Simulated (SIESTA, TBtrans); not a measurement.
# Green-function transport: point contact of two Ag(111) tips, apexes (Ag and Ag) 3.28 Å apart as built, 3 x 3 cell (relaxed at zero bias, lead layers held), part 2 of 2

The experiment to be met: in break junctions of the monovalent metals, Ag among them, the last plateau before tunnelling lies close to 1 G0 and is taken as a one-atom contact (Quantum properties of atomic-sized conductors (review, 2002), arXiv cond-mat/0208239). Aim: how much does the transmission of point contact of two Ag(111) tips, apexes (Ag and Ag) 3.28 Å apart as built, 3 x 3 cell (relaxed at zero bias, lead layers held) hang on the level of theory, and what does each level cost? The current runs along the third cell vector; the first and last atoms are layers of the leads.

SIESTA 5.4.2 and TBtrans 5.4.2; PBE, numerical atomic orbitals (SZP), PseudoDojo norm-conserving files converted to PSML; other levels are named step by step (the session's first sound run).

So far, transmission at the Fermi level: step 5 (transmission at zero bias, case PBE, SZP, periodic) 0.610. Also open channels of the lead: step 5 7.69.

## 7. T(E) at 0 V, case basis SZ

This step: PBE, numerical atomic orbitals (SZ), PseudoDojo norm-conserving files converted to PSML; Hamiltonian of the periodic cell between leads' self-energies (TBtrans 5.4.2).

TBT.fdf

```
TS.Voltage 0 eV
TBT.HS DEV.TSHS
%block TBT.k
  4 0 0 0.0
  0 4 0 0.0
  0 0 1 0.0
%endblock TBT.k
%block TBT.Contour.line
  from -0.62 eV to 0.62 eV
  delta 0.04 eV
  method mid-rule
%endblock TBT.Contour.line
TBT.T.Bulk true
TBT.DOS.Gf true
TBT.T.Eig 5
TBT.Elecs.Eta 0.0001 eV
%include DEV.fdf
```

On the command line:

```
$ OMP_NUM_THREADS=1 mpirun -n 8 tbtrans TBT.fdf > sz.tbt0.out
```

Elapsed: 87 s, on 8 MPI ranks of Arm Neoverse V1, shared host; peak memory 0.56 GiB.

One spin. Table of transmission by energy, zero at the Fermi level:

energy (eV), transmission and a bar from the least value:
```
   -0.600      0.310 
   -0.560      0.314 ###
   -0.480      0.320 ########
   -0.440      0.322 ##########
   -0.360      0.326 #############
   -0.320      0.328 ###############
   -0.240      0.331 #################
   -0.200      0.332 ##################
   -0.160      0.334 ###################
   -0.080      0.336 #####################
   -0.040      0.337 ######################
    0.000      0.337 ######################
    0.040      0.338 #######################
    0.080      0.339 #######################
    0.160      0.340 ########################
    0.200      0.341 #########################
    0.240      0.341 #########################
    0.320      0.342 ##########################
    0.360      0.343 ###########################
    0.440      0.344 ############################
    0.480      0.345 ############################
    0.560      0.346 #############################
    0.600      0.347 ##############################
```

The conductance is 0.337 G0, 0.55 times that of the case PBE, SZP, periodic. At the Fermi level one eigenchannel carries it, with T = 0.34 (means over the transverse mesh).

## 8. Self-consistent junction, 0 V, case functional LDA

This step: LDA, numerical atomic orbitals (SZP), PseudoDojo norm-conserving files converted to PSML; periodic run of the junction (SIESTA 5.4.2).

Changed here: functional LDA. The functional moves the levels of the channel against the Fermi level. The electrode was run again at this level first.

DEV.fdf

```
SystemLabel DEV
NumberOfAtoms 71
NumberOfSpecies 1
%block ChemicalSpeciesLabel
  1 47 Ag
%endblock ChemicalSpeciesLabel
LatticeConstant 1.0 Ang
%block LatticeVectors
  8.803479 0.000000 0.000000
  4.401740 7.624037 0.000000
  0.000000 0.000000 27.000436
%endblock LatticeVectors
AtomicCoordinatesFormat Ang
%block AtomicCoordinatesAndAtomicSpecies
  0.000000 0.000000 1.198002 1
  1.467247 2.541346 1.198002 1
  2.934493 5.082691 1.198002 1
  2.934493 0.000000 1.198002 1
  4.401740 2.541346 1.198002 1
  5.868986 5.082691 1.198002 1
  5.868986 0.000000 1.198002 1
  7.336233 2.541346 1.198002 1
  8.803479 5.082691 1.198002 1
  1.467247 0.847115 3.594005 1
  2.934493 3.388461 3.594005 1
  4.401740 5.929806 3.594005 1
  4.401740 0.847115 3.594005 1
  5.868986 3.388461 3.594005 1
  7.336233 5.929806 3.594005 1
  7.336233 0.847115 3.594005 1
  8.803479 3.388461 3.594005 1
  10.270726 5.929806 3.594005 1
  2.934493 1.694230 5.990009 1
  4.401740 4.235576 5.990009 1
  5.868986 6.776922 5.990009 1
  5.868986 1.694230 5.990009 1
  7.336233 4.235576 5.990009 1
  8.803479 6.776922 5.990009 1
  8.803479 1.694230 5.990009 1
  10.270726 4.235576 5.990009 1
  11.737973 6.776922 5.990009 1
  4.461926 2.576097 8.184148 1
  7.276454 2.576005 8.184211 1
  5.869116 5.013593 8.184211 1
  5.868897 3.388408 10.397901 1
  5.868848 3.388383 14.206425 1
  4.467548 2.579340 16.420602 1
  7.269536 2.579524 16.420610 1
  5.868698 5.005842 16.420610 1
  2.934493 1.694230 18.614423 1
  4.401740 4.235576 18.614423 1
  5.868986 6.776922 18.614423 1
  5.868986 1.694230 18.614423 1
  7.336233 4.235576 18.614423 1
  8.803479 6.776922 18.614423 1
  8.803479 1.694230 18.614423 1
  10.270726 4.235576 18.614423 1
  11.737973 6.776922 18.614423 1
  0.000000 0.000000 21.010427 1
  1.467247 2.541346 21.010427 1
  2.934493 5.082691 21.010427 1
  2.934493 0.000000 21.010427 1
  4.401740 2.541346 21.010427 1
  5.868986 5.082691 21.010427 1
  5.868986 0.000000 21.010427 1
  7.336233 2.541346 21.010427 1
  8.803479 5.082691 21.010427 1
  1.467247 0.847115 23.406430 1
  2.934493 3.388461 23.406430 1
  4.401740 5.929806 23.406430 1
  4.401740 0.847115 23.406430 1
  5.868986 3.388461 23.406430 1
  7.336233 5.929806 23.406430 1
  7.336233 0.847115 23.406430 1
  8.803479 3.388461 23.406430 1
  10.270726 5.929806 23.406430 1
  2.934493 1.694230 25.802434 1
  4.401740 4.235576 25.802434 1
  5.868986 6.776922 25.802434 1
  5.868986 1.694230 25.802434 1
  7.336233 4.235576 25.802434 1
  8.803479 6.776922 25.802434 1
  8.803479 1.694230 25.802434 1
  10.270726 4.235576 25.802434 1
  11.737973 6.776922 25.802434 1
%endblock AtomicCoordinatesAndAtomicSpecies
XC.Functional LDA
XC.Authors PW92
PAO.BasisSize SZP
PAO.EnergyShift 0.01 Ry
PAO.SplitNorm 0.15
Mesh.Cutoff 250 Ry
ElectronicTemperature 300 K
Spin non-polarized
MaxSCFIterations 200
SCF.MustConverge true
SCF.DM.Tolerance 0.0001
SCF.H.Tolerance 0.001 eV
SCF.Mixer.Method Pulay
SCF.Mixer.Weight 0.05
SCF.Mixer.History 10
WriteMullikenPop 1
%block kgrid.MonkhorstPack
  3 0 0 0.0
  0 3 0 0.0
  0 0 1 0.0
%endblock kgrid.MonkhorstPack
%block TS.Elecs
  Left
  Right
%endblock TS.Elecs
%block TS.Elec.Left
  HS ELEC.TSHS
  chemical-potential Left
  semi-inf-direction -A3
  electrode-position 1
  bulk false
  Eta 0.0001 eV
  Out-of-core true
  tbt.Out-of-core false
%endblock TS.Elec.Left
%block TS.Elec.Right
  HS ELEC.TSHS
  chemical-potential Right
  semi-inf-direction +A3
  electrode-position end -1
  bulk false
  Eta 0.0001 eV
  Out-of-core true
  tbt.Out-of-core false
%endblock TS.Elec.Right
%block TS.ChemPots
  Left
  Right
%endblock TS.ChemPots
%block TS.ChemPot.Left
  mu V/2
  contour.eq
    begin
      C-Left
      T-Left
    end
%endblock TS.ChemPot.Left
%block TS.Contour.C-Left
  part circle
  from -110.0 eV + V/2 to -10 kT + V/2
  points 40
  method g-legendre
%endblock TS.Contour.C-Left
%block TS.Contour.T-Left
  part tail
  from prev to inf
  points 10
  method g-fermi
%endblock TS.Contour.T-Left
%block TS.ChemPot.Right
  mu -V/2
  contour.eq
    begin
      C-Right
      T-Right
    end
%endblock TS.ChemPot.Right
%block TS.Contour.C-Right
  part circle
  from -110.0 eV - V/2 to -10 kT - V/2
  points 40
  method g-legendre
%endblock TS.Contour.C-Right
%block TS.Contour.T-Right
  part tail
  from prev to inf
  points 10
  method g-fermi
%endblock TS.Contour.T-Right
TS.Elecs.Neglect.Principal true
TS.Contours.Eq.Pole 2.5 eV
%block TS.Contours.nEq
  neq
%endblock TS.Contours.nEq
%block TS.Contour.nEq.neq
  part line
  from -|V|/2 - 5 kT to |V|/2 + 5 kT
  delta 0.02 eV
  method mid-rule
%endblock TS.Contour.nEq.neq
SaveElectrostaticPotential true
DM.UseSaveDM true
SolutionMethod diagon
TS.HS.Save true
```

On the command line:

```
$ OMP_NUM_THREADS=1 mpirun -n 8 siesta DEV.fdf > lda.scf0.out
```

It took 96 s on 8 MPI ranks; peak memory 1.9 GiB.

The largest force on an atom between the electrode layers is 0.90 eV/Å; atoms there that the relaxation held count too.

## 9. T(E) at 0 V, case functional LDA

This step: LDA, numerical atomic orbitals (SZP), PseudoDojo norm-conserving files converted to PSML; Hamiltonian of the periodic cell between leads' self-energies (TBtrans 5.4.2).

TBT.fdf is that of step 7.

On the command line:

```
$ OMP_NUM_THREADS=1 mpirun -n 8 tbtrans TBT.fdf > lda.tbt0.out
```

Wall time 3 min (8 MPI ranks); peak memory 0.79 GiB.

One spin. Transmission against energy, zero at the Fermi level:

```
energy (eV)  transmission
     -0.600         0.302
     -0.560         0.320
     -0.520         0.340
     -0.480         0.361
     -0.440         0.384
     -0.400         0.408
     -0.360         0.433
     -0.320         0.469
     -0.280         0.459
     -0.240         0.467
     -0.200         0.490
     -0.160         0.557
     -0.120         0.531
     -0.080         0.549
     -0.040         0.574
      0.000         0.601
      0.040         0.630
      0.080         0.662
      0.120         0.697
      0.160         0.732
      0.200         0.734
      0.240         0.552
      0.280         0.482
      0.320         0.466
      0.360         0.466
      0.400         0.472
      0.440         0.481
      0.480         0.491
      0.520         0.501
      0.560         0.513
      0.600         0.524
```

The conductance is 0.603 G0, 1.4 % under that of the case PBE, SZP, periodic. At the Fermi level one eigenchannel carries it, with T = 0.60 (means over the transverse mesh).

## 10. Levels compared

This step: transmission of one junction over levels of basis, functional and code, with cost (SIESTA post-processed).

The levels are set side by side. They share one geometry, unless a row names other leads, so they differ by the settings that each row names.

Times from shared hosts. Ladder, by row:

```
             level  program  T at E_F, sum over listed spins  conductance (G0)  r.m.s. of T(E) from the first row  core-minutes, all zero-bias steps
PBE, SZP, periodic  TBtrans                           0.6098            0.6116                                  0                              41.08
          basis SZ  TBtrans                           0.3374            0.3373                             0.2049                              18.58
    functional LDA  TBtrans                           0.6011            0.6028                            0.00882                               40.8
```

1e-10 stands for smaller values and for energies where a level's lead has no channel. Table of transmission by energy, zero at the Fermi level:

```
energy (eV)  PBE, SZP, periodic  basis SZ  functional LDA
     -0.600               0.310     0.310           0.302
     -0.560               0.328     0.314           0.320
     -0.480               0.370     0.320           0.361
     -0.440               0.392     0.322           0.384
     -0.360               0.442     0.326           0.433
     -0.320               0.477     0.328           0.469
     -0.240               0.475     0.331           0.467
     -0.200               0.495     0.332           0.490
     -0.160               0.542     0.334           0.557
     -0.080               0.559     0.336           0.549
     -0.040               0.583     0.337           0.574
      0.000               0.610     0.337           0.601
      0.040               0.639     0.338           0.630
      0.080               0.670     0.339           0.662
      0.160               0.735     0.340           0.732
      0.200               0.742     0.341           0.734
      0.240               0.568     0.341           0.552
      0.320               0.474     0.342           0.466
      0.360               0.473     0.343           0.466
      0.440               0.487     0.344           0.481
      0.480               0.496     0.345           0.491
      0.560               0.518     0.346           0.513
      0.600               0.529     0.347           0.524
```

## 11. Results

| Property | Result |
| --- | --- |
| conductance, PBE, SZP, periodic | 0.612 G₀ |
| conductance, basis SZ | 0.337 G₀ |
| conductance, functional LDA | 0.603 G₀ |
| largest force component left on a free atom in the relaxation shown, at its settings | 0.0480 eV/Å |

In words: The conductance is 0.612 G0 by PBE, SZP, periodic and spans 0.337 (basis SZ) to 0.612 G0 (PBE, SZP, periodic) over the 3 levels of the ladder counted here; side tests aren't counted. So the choice matters moderately. Against the experiment, the case PBE, SZP, periodic gives 0.612 G0, which is lower; 0 of the 3 cases fall between 0.9 and 1.05 G0. A histogram averages over many geometries, of which this is one. Among rungs that give a conductance the cost spans 19 to 41 core-minutes on shared hosts, where costs within about 30 % count as alike and the number of cycles enters too; among the ladder's rungs the cheapest within 10 % of the conductance by PBE, SZP, periodic is functional LDA or PBE, SZP, periodic, a match at the Fermi level that need not hold over the whole curve. The lower face lies in the electrode layer itself, so the junction's own Hamiltonian is kept there and the leads enter by their self-energies alone. The transverse mesh and the energy step were not refined, so the conductance is not shown to be converged. After the relaxation the apexes stand 3.81 Å apart. Of the session's 11 records, 2 are not shown: repeated electrode runs and relaxations, cycles of the same form as earlier ones, some side tests of settings, or summaries that rest on unsound runs.

[Logs are printed without paths, hosts, clocks, repeated set-up lines and the standing remarks that a program may print on its own settings, such as how far it seeks lower states.]

[Hosts, paths, dates, database ids (printed as entryN), source tags and the programs' standing remarks are cut or masked in the printed files.]
